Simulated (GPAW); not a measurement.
Records of electronic-structure calculations.

### ZrSe2 (P-3m1): one start, several treatments of the self-energy

The structure is trigonal, space group P-3m1 (No. 164). The conventional cell has a = 3.798 Å, b = 3.798 Å, c = 6.192 Å, α = 90.00°, β = 90.00°, γ = 120.00°. Nearest to Zr lie 6 Se at 2.68 Å. Nearest to Se lie 3 Zr at 2.68 Å. Farther neighbours and most contacts between anions are not listed.

| Item | Value |
| --- | --- |
| method | DFT, LDA, plane waves, PAW (and 1 further level or step) |
| program | GPAW 26.7.0 |
| settings of one run | cutoff 450 eV, GPAW PAW setups 1.2.1 data release, 6×6×4 k-mesh, nbands 185 |
| cost | 3 runs, 13 min in all on 4 MPI ranks of Arm Neoverse V2, shared host (the runs of this entry) |
| notes | The database entry behind the starting cell differs from later determinations by our own check (c about 0.8 % long). The cell and positions come from the Crystallography Open Database and are kept as given unless a step says otherwise. Limits: no spin-orbit coupling. Bands and cutoff are finite, so the gap is not at the basis limit. The miss can reach some tenths of an eV and take either sign; the mesh is an error of its own. The 6×6×4 mesh is coarse for this cell, which bears on the long-range parts of exchange and screening. |
| G0W0, Godby-Needs plasmon pole | 1.126 eV |
| G0W0 with rALDA vertex | 1.068 eV |
| known limits | not at the basis limit; no spin-orbit coupling; coarse k mesh |

G0W0 with rALDA vertex: −0.058 eV against G0W0, Godby-Needs plasmon pole, at other bands or cutoff, so not like for like. With the rALDA kernel as a vertex the gap is 1.04 eV (in the polarisability), 1.21 eV (in the self-energy) and 1.14 eV (in both), against 1.13 eV without.

[Runs of the session that timed out or met a known fault of the program may be left out.]

[Hosts, paths, dates, database ids (printed as entryN), source tags and the programs' standing remarks are cut or masked in the printed files.]
